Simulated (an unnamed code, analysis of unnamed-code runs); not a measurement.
# A defect in a sheet: P_Se in monolayer ReSe2, part 2 of 2

Question: what does P_Se cost in monolayer ReSe2, which spin state does it take, and where do its states lie against the vacuum level? Model: a cell of 48 host atoms with 1 Se taken out and 1 P put in, with vacuum above and below.

unnamed code; plane-wave PAW DFT, PBE; supercells relaxed in a periodic cell with vacuum, the primitive cell and the final single points with the Coulomb interaction cut along the normal.

So far. Step 4 (Band edges against the vacuum level): No search for the edges ended, so they are those of this mesh alone, and the true gap can be smaller. The valence top lies 5.09 eV and the conduction bottom 3.85 eV below the vacuum level: a gap of 1.24 eV.

### 5. Relaxing the neutral defect

Level of this step: plane-wave PAW DFT, PBE, fully periodic cell with vacuum; relaxation of a defect in a monolayer at fixed charge, a uniform background where charged; PAW set soft_1 (unnamed code).

Atoms start from random displacements, so no symmetry is imposed. The relaxation runs in a plain periodic cell, 18 Å high against 34 Å with the cut-off, with 14 Å between the perfect sheet and its image; that is cheaper, but a defect with a dipole feels the field of its images there. Several total moments are run in turn (0 without spin polarisation, the others held), because an open shell can settle in more than one spin state.

File q0_M1.relax/input.yaml:

```yaml
crystal:
  lattice:
    - [13.67514775, -0.05057213, 0.0]
    - [-6.54739877, 11.58370614, 0.0]
    - [0.0, 0.0, 18.0]
  atoms:
    - { symbol: Re, position: [0.00585288, 0.00127329, 0.50114443] }
    - { symbol: Re, position: [0.29743482, 0.30481306, 0.49885557] }
    - { symbol: Re, position: [0.49268962, 0.27794289, 0.5035943] }
    - { symbol: Re, position: [0.31059808, 0.02814346, 0.4964057] }
    - { symbol: Se, position: [0.11973225, 0.44336981, 0.42042446] }
    - { symbol: Se, position: [0.18355545, 0.36271654, 0.57957554] }
    - { symbol: Se, position: [0.42988841, 0.3596374, 0.60523482] }
    - { symbol: Se, position: [0.37339929, 0.44644895, 0.39476518] }
    - { symbol: Se, position: [0.45447873, 0.11370576, 0.59325276] }
    - { symbol: Se, position: [0.34880897, 0.19238059, 0.40674724] }
    - { symbol: Se, position: [0.10325014, 0.19683266, 0.43048516] }
    - { symbol: Se, position: [0.20003756, 0.10925369, 0.56951484] }
    - { symbol: Re, position: [0.00585288, 0.50127329, 0.50114443] }
    - { symbol: Re, position: [0.29743482, 0.80481306, 0.49885557] }
    - { symbol: Re, position: [0.49268962, 0.77794289, 0.5035943] }
    - { symbol: Re, position: [0.31059808, 0.52814346, 0.4964057] }
    - { symbol: Se, position: [0.11973225, 0.94336981, 0.42042446] }
    - { symbol: Se, position: [0.18355545, 0.86271654, 0.57957554] }
    - { symbol: Se, position: [0.42988841, 0.8596374, 0.60523482] }
    - { symbol: Se, position: [0.37339929, 0.94644895, 0.39476518] }
    - { symbol: Se, position: [0.45447873, 0.61370576, 0.59325276] }
    - { symbol: Se, position: [0.34880897, 0.69238059, 0.40674724] }
    - { symbol: Se, position: [0.10325014, 0.69683266, 0.43048516] }
    - { symbol: Se, position: [0.20003756, 0.60925369, 0.56951484] }
    - { symbol: Re, position: [0.50585288, 0.00127329, 0.50114443] }
    - { symbol: Re, position: [0.79743482, 0.30481306, 0.49885557] }
    - { symbol: Re, position: [0.99268962, 0.27794289, 0.5035943] }
    - { symbol: Re, position: [0.81059808, 0.02814346, 0.4964057] }
    - { symbol: P, position: [0.61973225, 0.44336981, 0.42042446] }
    - { symbol: Se, position: [0.68355545, 0.36271654, 0.57957554] }
    - { symbol: Se, position: [0.92988841, 0.3596374, 0.60523482] }
    - { symbol: Se, position: [0.87339929, 0.44644895, 0.39476518] }
    - { symbol: Se, position: [0.95447873, 0.11370576, 0.59325276] }
    - { symbol: Se, position: [0.84880897, 0.19238059, 0.40674724] }
    - { symbol: Se, position: [0.60325014, 0.19683266, 0.43048516] }
    - { symbol: Se, position: [0.70003756, 0.10925369, 0.56951484] }
    - { symbol: Re, position: [0.50585288, 0.50127329, 0.50114443] }
    - { symbol: Re, position: [0.79743482, 0.80481306, 0.49885557] }
    - { symbol: Re, position: [0.99268962, 0.77794289, 0.5035943] }
    - { symbol: Re, position: [0.81059808, 0.52814346, 0.4964057] }
    - { symbol: Se, position: [0.61973225, 0.94336981, 0.42042446] }
    - { symbol: Se, position: [0.68355545, 0.86271654, 0.57957554] }
    - { symbol: Se, position: [0.92988841, 0.8596374, 0.60523482] }
    - { symbol: Se, position: [0.87339929, 0.94644895, 0.39476518] }
    - { symbol: Se, position: [0.95447873, 0.61370576, 0.59325276] }
    - { symbol: Se, position: [0.84880897, 0.69238059, 0.40674724] }
    - { symbol: Se, position: [0.60325014, 0.69683266, 0.43048516] }
    - { symbol: Se, position: [0.70003756, 0.60925369, 0.56951484] }
basis:
  ecutwfc: 420
  xc_grid: 2
hamiltonian:
  xc: pbe
  pseudopotentials: { kind: paw, paw: { folder: soft_1 } }
kpoints:
  mp_grid: { grid: [1, 1, 1] }
magnetization:
  spin_polarized: true
  initial_magnetization: 1
  spin_locking: { lock_magnetization: hard }
scf:
  occupations: { method: fixed }
  max_iter: 60
output:
  forces: true
relax:
  f_tol: 0.03
  max_steps: 80
  random_displacement: { amplitude: 0.03, seed: 2115 }
```

Launch:

```
$ dft run input.yaml --threads 32 --pin off --max-ram 84787MiB --backend cuda --events-out ev --progress --plain --runs-dir out --max-vram 78GiB
```

Numbers of over 12 decimals in the logs are rounded to 6 here.

Output:

```text
[... repeated set-up lines and file paths are left out, and long positions are rounded to six places ...]
[...]
Crystal: 48 atoms, lattice volume = 2845.400 Å³
Basis set: ecut = 420 eV, 55633 PW (Γ), exchange–correlation on 192×180×250 points (8 copies of the dense FFT grid, shifted against one another)
Bands: 446, of which v1, the nominal top of the filled ones, is band 371 counted from 1 (370 counted from 0)
Symmetry: 1 space group operations
k-points: 1
[...]
Starting moments: Σ|m| = 1 μB on 48 of 48 sites
[...]
iter 1 solved again at ethr=3.04e-3 eV; its pass at ethr=3.10e-3 eV (dr2=2.25e1 eV) is discarded
SCF iter   1: F=—  HF=-344228.367486 eV  |F-HF|=—  |Δ(HF+E_count)|=         —  Δρ=1.06e-2 (↑1.06e-2 ↓1.03e-2)  dr2=2.25e1  dr2_m=3.89e-2  M=1.000 μB ∫|m|=1.007 μB  β_m=0.30  ethr=3.04e-3  ⟨swp⟩=1.0  Hψ=3730  notcnv=0  defer=138
[...]
spin=Collinear: Resta preconditioning applied to the charge; magnetization (m = ρ↑ − ρ↓) channel mixes plain (no charge-response kernel on spin).
SCF iter   2: F=—  HF=-344225.083222 eV  |F-HF|=—  |Δ(HF+E_count)|=    3.28e0  Δρ=7.88e-3 (↑7.88e-3 ↓7.74e-3)  dr2=7.11e0  dr2_m=2.69e-2  M=1.000 μB ∫|m|=1.028 μB  β_m=0.46  ethr=3.04e-3  ⟨swp⟩=2.0  Hψ=1003  notcnv=0  defer=146
[...]
SCF iter  15: F=-344223.388271 eV  HF=-344223.388274 eV  |F-HF|=3.01e-6  |Δ(HF+E_count)|=   5.82e-7  Δρ=3.93e-6 (↑3.93e-6 ↓3.22e-6)  dr2=3.74e-6  dr2_m=6.26e-8  M=1.000 μB ∫|m|=1.188 μB  ethr=1.44e-9  ⟨swp⟩=3.5  Hψ=1883  notcnv=0
SCF 1 converged in 15 iterations: F = -344223.388271 eV  dr2 = 3.74e-6
[...]
relax step   1: F+E_penalty+E_count = -344223.38827135 eV  Δ(F+E_penalty+E_count) = +0.000e0 eV  max|allowed force component| = 1.931e0 eV/Å  Δτ_max = 0.0000 Å  (15 SCF iters, dr2 threshold 2.25e-5 eV, accepted)
[...]
relax step   2: F+E_penalty+E_count = -344223.94101223 eV  Δ(F+E_penalty+E_count) = -5.527e-1 eV  max|allowed force component| = 9.406e-1 eV/Å  Δτ_max = 0.1947 Å  (11 SCF iters, dr2 threshold 1.00e-4 eV, accepted)
relax step   3: F+E_penalty+E_count = -344224.12233871 eV  Δ(F+E_penalty+E_count) = -1.813e-1 eV  max|allowed force component| = 2.230e-1 eV/Å  Δτ_max = 0.1491 Å  (10 SCF iters, dr2 threshold 5.53e-5 eV, accepted)
relax step   4: F+E_penalty+E_count = -344224.12211613 eV  Δ(F+E_penalty+E_count) = +2.226e-4 eV  max|allowed force component| = 5.071e-1 eV/Å  Δτ_max = 0.0745 Å  (12 SCF iters, dr2 threshold 3.11e-6 eV, rejected (line search))
relax step   5: F+E_penalty+E_count = -344224.14570770 eV  Δ(F+E_penalty+E_count) = -2.337e-2 eV  max|allowed force component| = 4.163e-2 eV/Å  Δτ_max = 0.0365 Å  (15 SCF iters, accepted)
[...]
relax step   6: F+E_penalty+E_count = -344224.14717703 eV  Δ(F+E_penalty+E_count) = -1.469e-3 eV  max|allowed force component| = 1.061e-2 eV/Å  Δτ_max = 0.0139 Å  (11 SCF iters, accepted)
SCF converged after 11 iterations
[...]
[... 2 atoms left out ...]
  atom  40  Re    -0.00521479    -0.00085815    -0.00199216
  [... 5 atoms left out ...]
  atom  46  Se    -0.00190355    -0.00023705     0.00488163
  [... 1 atom left out ...]
  atom  48  Se     0.00213653     0.00114737     0.00213512
  max |Σ_I F_I| component: 1.18e-5 eV/Å
--- Relaxed structure (6 steps of the walk, 5 accepted, 0 SCFs on fresh bases) ---
  F+E_penalty+E_count = -344224.14717703 eV   max|allowed force component| = 1.061e-2 eV/Å
  atoms:
    - { symbol: Re, position: [0.005607, 0.000850, 0.500375] }
    - { symbol: Re, position: [0.297248, 0.304967, 0.499131] }
    - { symbol: Re, position: [0.491718, 0.278669, 0.505330] }
    [... 4 atoms left out ...]
    - { symbol: Se, position: [0.373959, 0.446730, 0.394662] }
    [... 20 atoms left out ...]
    - { symbol: P, position: [0.622722, 0.445688, 0.440472] }
    - { symbol: Se, position: [0.684826, 0.362229, 0.580319] }
    [... 1 atom left out ...]
    - { symbol: Se, position: [0.874174, 0.446679, 0.393936] }
    [... 2 atoms left out ...]
    - { symbol: Se, position: [0.603589, 0.199645, 0.430894] }
    [... 1 atom left out ...]
    - { symbol: Re, position: [0.504650, 0.501477, 0.501898] }
    [... 2 atoms left out ...]
    - { symbol: Re, position: [0.812106, 0.528178, 0.495933] }
    [... 5 atoms left out ...]
    - { symbol: Se, position: [0.848616, 0.691318, 0.405630] }
    [... 1 atom left out ...]
    - { symbol: Se, position: [0.700850, 0.609894, 0.567763] }
```

Elapsed: 14 s, on 1 × NVIDIA GB200 with 32 threads of Arm Neoverse V2, shared host; peak memory 1.6 GiB; 40 s of CPU time.

In the next tables energies count from the displaced start, and moves from the positions in the input.

Step by step:

```
step  energy less that of the first step (eV)  largest force component (eV/Å)
   1                                   0.0000                          1.9312
   2                                  -0.5527                          0.9406
   3                                  -0.7341                          0.2230
   4                                  -0.7338                          0.5071
   5                                  -0.7574                          0.0416
   6                                  -0.7589                          0.0106
```

Relaxation step 4 was tried and not accepted.

The atoms that moved most (Å, from the sites as typed, ahead of the random displacement):

```
atom      dx      dy      dz  length
 P29   0.025   0.027   0.361   0.363
 Se7  -0.029   0.002   0.031   0.042
 Re3  -0.019   0.009   0.031   0.038
Se35  -0.015   0.033   0.007   0.037
Se48   0.006   0.008  -0.032   0.033
Se21  -0.026   0.015   0.006   0.031
Se30   0.020  -0.005   0.013   0.024
Se46   0.003  -0.012  -0.020   0.024
```

Neighbours of the ideal centre at the end:

```
atom  distance (Å)
 P29         0.363
 Re3         2.530
Re37         2.536
Re40         2.665
Se35         3.145
Se46         3.244
Se48         3.277
Se30         3.346
```

All neutral relaxations:

```
moment (μB)  filling    outcome  structures computed  largest displacement from the input (Å)  added thickness (Å)  time
          1    fixed  converged                    6                                     0.36                 0.05  14 s
          3  smeared  converged                    6                                     0.37                 0.08  15 s
```

With the common shift of the atoms taken out, the largest displacement is 0.36 Å, and the sheet with its defect is 0.05 Å thicker than the perfect one.

### 6. Energies and states on the vacuum scale

Single points with the cut-off give energies without the images along the normal, and levels against the vacuum; the images in the plane remain.

The cell differs from the one that the last finished run ended in (c 18.000 → 34.000 Å).

File q0_M1.point.pbe/input.yaml:

```yaml
crystal:
  lattice:
    - [13.67514775, -0.05057213, 0.0]
    - [-6.54739877, 11.58370614, 0.0]
    - [0.0, 0.0, 34.0]
  atoms:
    - { symbol: Re, position: [0.00560668, 0.00085015, 0.5001987] }
    - { symbol: Re, position: [0.29724821, 0.30496738, 0.49953991] }
    - { symbol: Re, position: [0.49171766, 0.27866854, 0.50282159] }
[... 25 atom lines left out ...]
    - { symbol: P, position: [0.62272214, 0.44568765, 0.46848541] }
[... 5 atom lines left out ...]
    - { symbol: Se, position: [0.60358875, 0.1996448, 0.46341425] }
[... 1 atom line left out ...]
    - { symbol: Re, position: [0.50464958, 0.50147719, 0.50100482] }
[... 2 atom lines left out ...]
    - { symbol: Re, position: [0.81210636, 0.52817779, 0.49784664] }
[... 5 atom lines left out ...]
    - { symbol: Se, position: [0.84861606, 0.69131799, 0.45003944] }
[... 1 atom line left out ...]
    - { symbol: Se, position: [0.70084954, 0.60989448, 0.53587432] }
  periodic: [true, true, false]
basis:
  ecutwfc: 420
  xc_grid: 2
hamiltonian:
  xc: pbe
  pseudopotentials: { kind: paw, paw: { folder: soft_1 } }
kpoints:
  mp_grid: { grid: [1, 1, 1] }
magnetization:
  spin_polarized: true
  initial_magnetization: 1
  spin_locking: { lock_magnetization: hard }
scf:
  occupations: { method: fixed }
  max_iter: 60
output:
  forces: true
  eigenvalues: true
  eigenstates: { localisation: true }
  populations: true
  dos: { e_range: [-4, 4], de: 0.05, method: smearing }
checkpoint:
  write: "../q0_M1.point.pbe.run"
  compress: false
  write_wavefunctions: false
  write_every: 100000
```

Output:

```text
[...]
Crystal: 48 atoms, lattice volume = 5374.644 Å³
Basis set: ecut = 420 eV, 105017 PW (Γ), exchange–correlation on 192×180×480 points (8 copies of the dense FFT grid, shifted against one another)
Bands: 446, of which v1, the nominal top of the filled ones, is band 371 counted from 1 (370 counted from 0)
[...]
SCF iter   2: F=—  HF=-344225.674568 eV  |F-HF|=—  |Δ(HF+E_count)|=    3.72e0  Δρ=5.92e-3 (↑5.92e-3 ↓5.82e-3)  dr2=6.08e0  dr2_m=4.07e-2  M=1.000 μB ∫|m|=1.026 μB  β_m=0.37  ethr=3.10e-3  ⟨swp⟩=3.0  H [...]
[...]
SCF iter  20: F=—  HF=-344224.146987 eV  |F-HF|=—  |Δ(HF+E_count)|=   3.38e-9  Δρ=2.69e-7 (↑2.48e-7 ↓2.69e-7)  dr2=7.90e-9  dr2_m=2.48e-9  M=1.000 μB ∫|m|=1.137 μB  β_m=0.38  ethr=5.40e-12  ⟨swp⟩=5.5  [...]
SCF iter  21: F=—  HF=-344224.146987 eV  |F-HF|=—  |Δ(HF+E_count)|=   6.46e-9  Δρ=2.14e-7 (↑2.14e-7 ↓1.51e-7)  dr2=5.61e-9  dr2_m=1.19e-9  M=1.000 μB ∫|m|=1.137 μB  β_m=0.38  ethr=1.07e-12  ⟨swp⟩=6.0  [...]
[...]
SCF 1 converged in 22 iterations: F = -344224.146987 eV  dr2 = 2.25e-9
[...]
SCF converged after 22 iterations
[...]
--- Löwdin populations: 48 sites ---
[...]
spilling = 0.004645 (of n_electrons = 741.000000)
[...]
```

Elapsed: 8.9 s, on 1 × NVIDIA GB200 with 32 threads; peak memory 2.9 GiB.

With the cut-off the largest force on the relaxed structure is 0.011 eV/Å, so the structure stays at rest.

From eigenstates.tsv, first k-point; energies on the run's zero. The participation number counts the atoms that a state is spread over, of 48; bands count from 0.

```
spin  band  energy (eV)  occupation  participation  largest share on  share
down   364       -5.486        1.00           29.8              Re39   0.06
down   365       -5.460        1.00           27.0               Re4   0.07
down   366       -5.391        1.00           32.6              Re14   0.06
down   367       -5.245        1.00           22.7               Re3   0.10
down   368       -5.211        1.00           23.7               Re4   0.08
down   369       -5.067        1.00           27.5              Re37   0.07
down   370       -4.483        0.00            7.6               P29   0.33
down   371       -3.797        0.00           28.7              Re15   0.06
down   372       -3.692        0.00           29.1              Re39   0.06
down   373       -3.633        0.00           28.4              Re15   0.06
down   374       -3.534        0.00           29.1              Re13   0.07
  up   365       -5.475        1.00           25.8               Re4   0.07
  up   366       -5.405        1.00           34.0              Re14   0.06
  up   367       -5.269        1.00           22.6               Re3   0.12
  up   368       -5.223        1.00           24.1               Re4   0.08
  up   369       -5.104        1.00           26.6              Re37   0.09
  up   370       -4.900        1.00           11.1               P29   0.26
  up   371       -3.809        0.00           29.0              Re15   0.06
  up   372       -3.714        0.00           29.0              Re27   0.06
  up   373       -3.650        0.00           28.4              Re40   0.07
  up   374       -3.557        0.00           29.4              Re13   0.06
  up   375       -3.497        0.00           27.7              Re27   0.07
```

Under PBE at the zone centre alone, the highest filled state is spin up, spread over 11 of 48 atoms, and the lowest empty one, 0.42 eV above it, is spin down, spread over 8 of 48 atoms.

The largest moments in the atoms' spheres: P29 0.23, Re37 0.06, Re40 0.05, Re16 0.03, Re4 0.03, Re13 0.03 μB.

Formation energy from total energies, with Se (trigonal (grey) selenium) and P (black phosphorus) as references:

```
total moment (μB)  formation energy (eV)
                1                   0.84
                3                   1.99
```

At the limits that the elements set: 0.25 eV (Re-rich) and 0.84 eV (Se-rich); other compounds of these elements are not counted.

Levels in the gap that spread over about a quarter of the atoms at most (wider ones, and those within about 0.1 eV of an edge, are left out):

```
spin  occupation  above the perfect sheet's valence top (eV)  atoms it spreads over
down        0.00                                        0.61                    7.6
  up        1.00                                        0.19                   11.1
```

### 7. What came out

- valence top of the perfect sheet below vacuum: 5.09 eV
- gap of the perfect sheet (PBE), on this mesh alone: 1.24 eV
- largest displacement, common shift taken out: 0.36 Å
- atoms nearest to the centre: P 0.36, Re 2.53, Re 2.54, Re 2.66, Se 3.15, Se 3.24, Se 3.28 Å
- formation energy, elements as references (PBE): 0.84 eV
- moment of the lowest state among those obtained: 1 μB
- levels over 0.1 eV inside the gap, on about a quarter of the atoms or fewer: 2

What this shows: Under PBE the neutral defect costs 0.84 eV against the perfect sheet and the elements' reference phases, lowest with the moment held at 1 μB; the state with 3 μB lies 1.15 eV higher. 2 localised Kohn–Sham levels lie inside the gap, counting those on about a quarter of the atoms or fewer and clear of the band edges; the highest filled one is 0.19 eV above the valence top; the lowest empty one is 0.63 eV below the conduction bottom. Limits: the images lie 13.3 Å apart in the plane; semilocal functionals make the gap too small and spread bound carriers; Kohn–Sham levels are not transition levels, and excitons, strong in sheets, are left out; spin–orbit coupling, which matters for the heavy atoms here, is left out; a free-standing sheet, no substrate.

[Logs are printed without paths, hosts, clocks, repeated set-up lines and the standing remarks that a program may print on its own settings, such as how far it seeks lower states.]

[Hosts, paths, dates, database ids (printed as entryN), source tags and the programs' standing remarks are cut or masked in the printed files.]

[Maps of the electrostatic potential energy from the unnamed code leave out the sawtooth potential of an applied field or a dipole correction, so their vacuum need not be flat.]
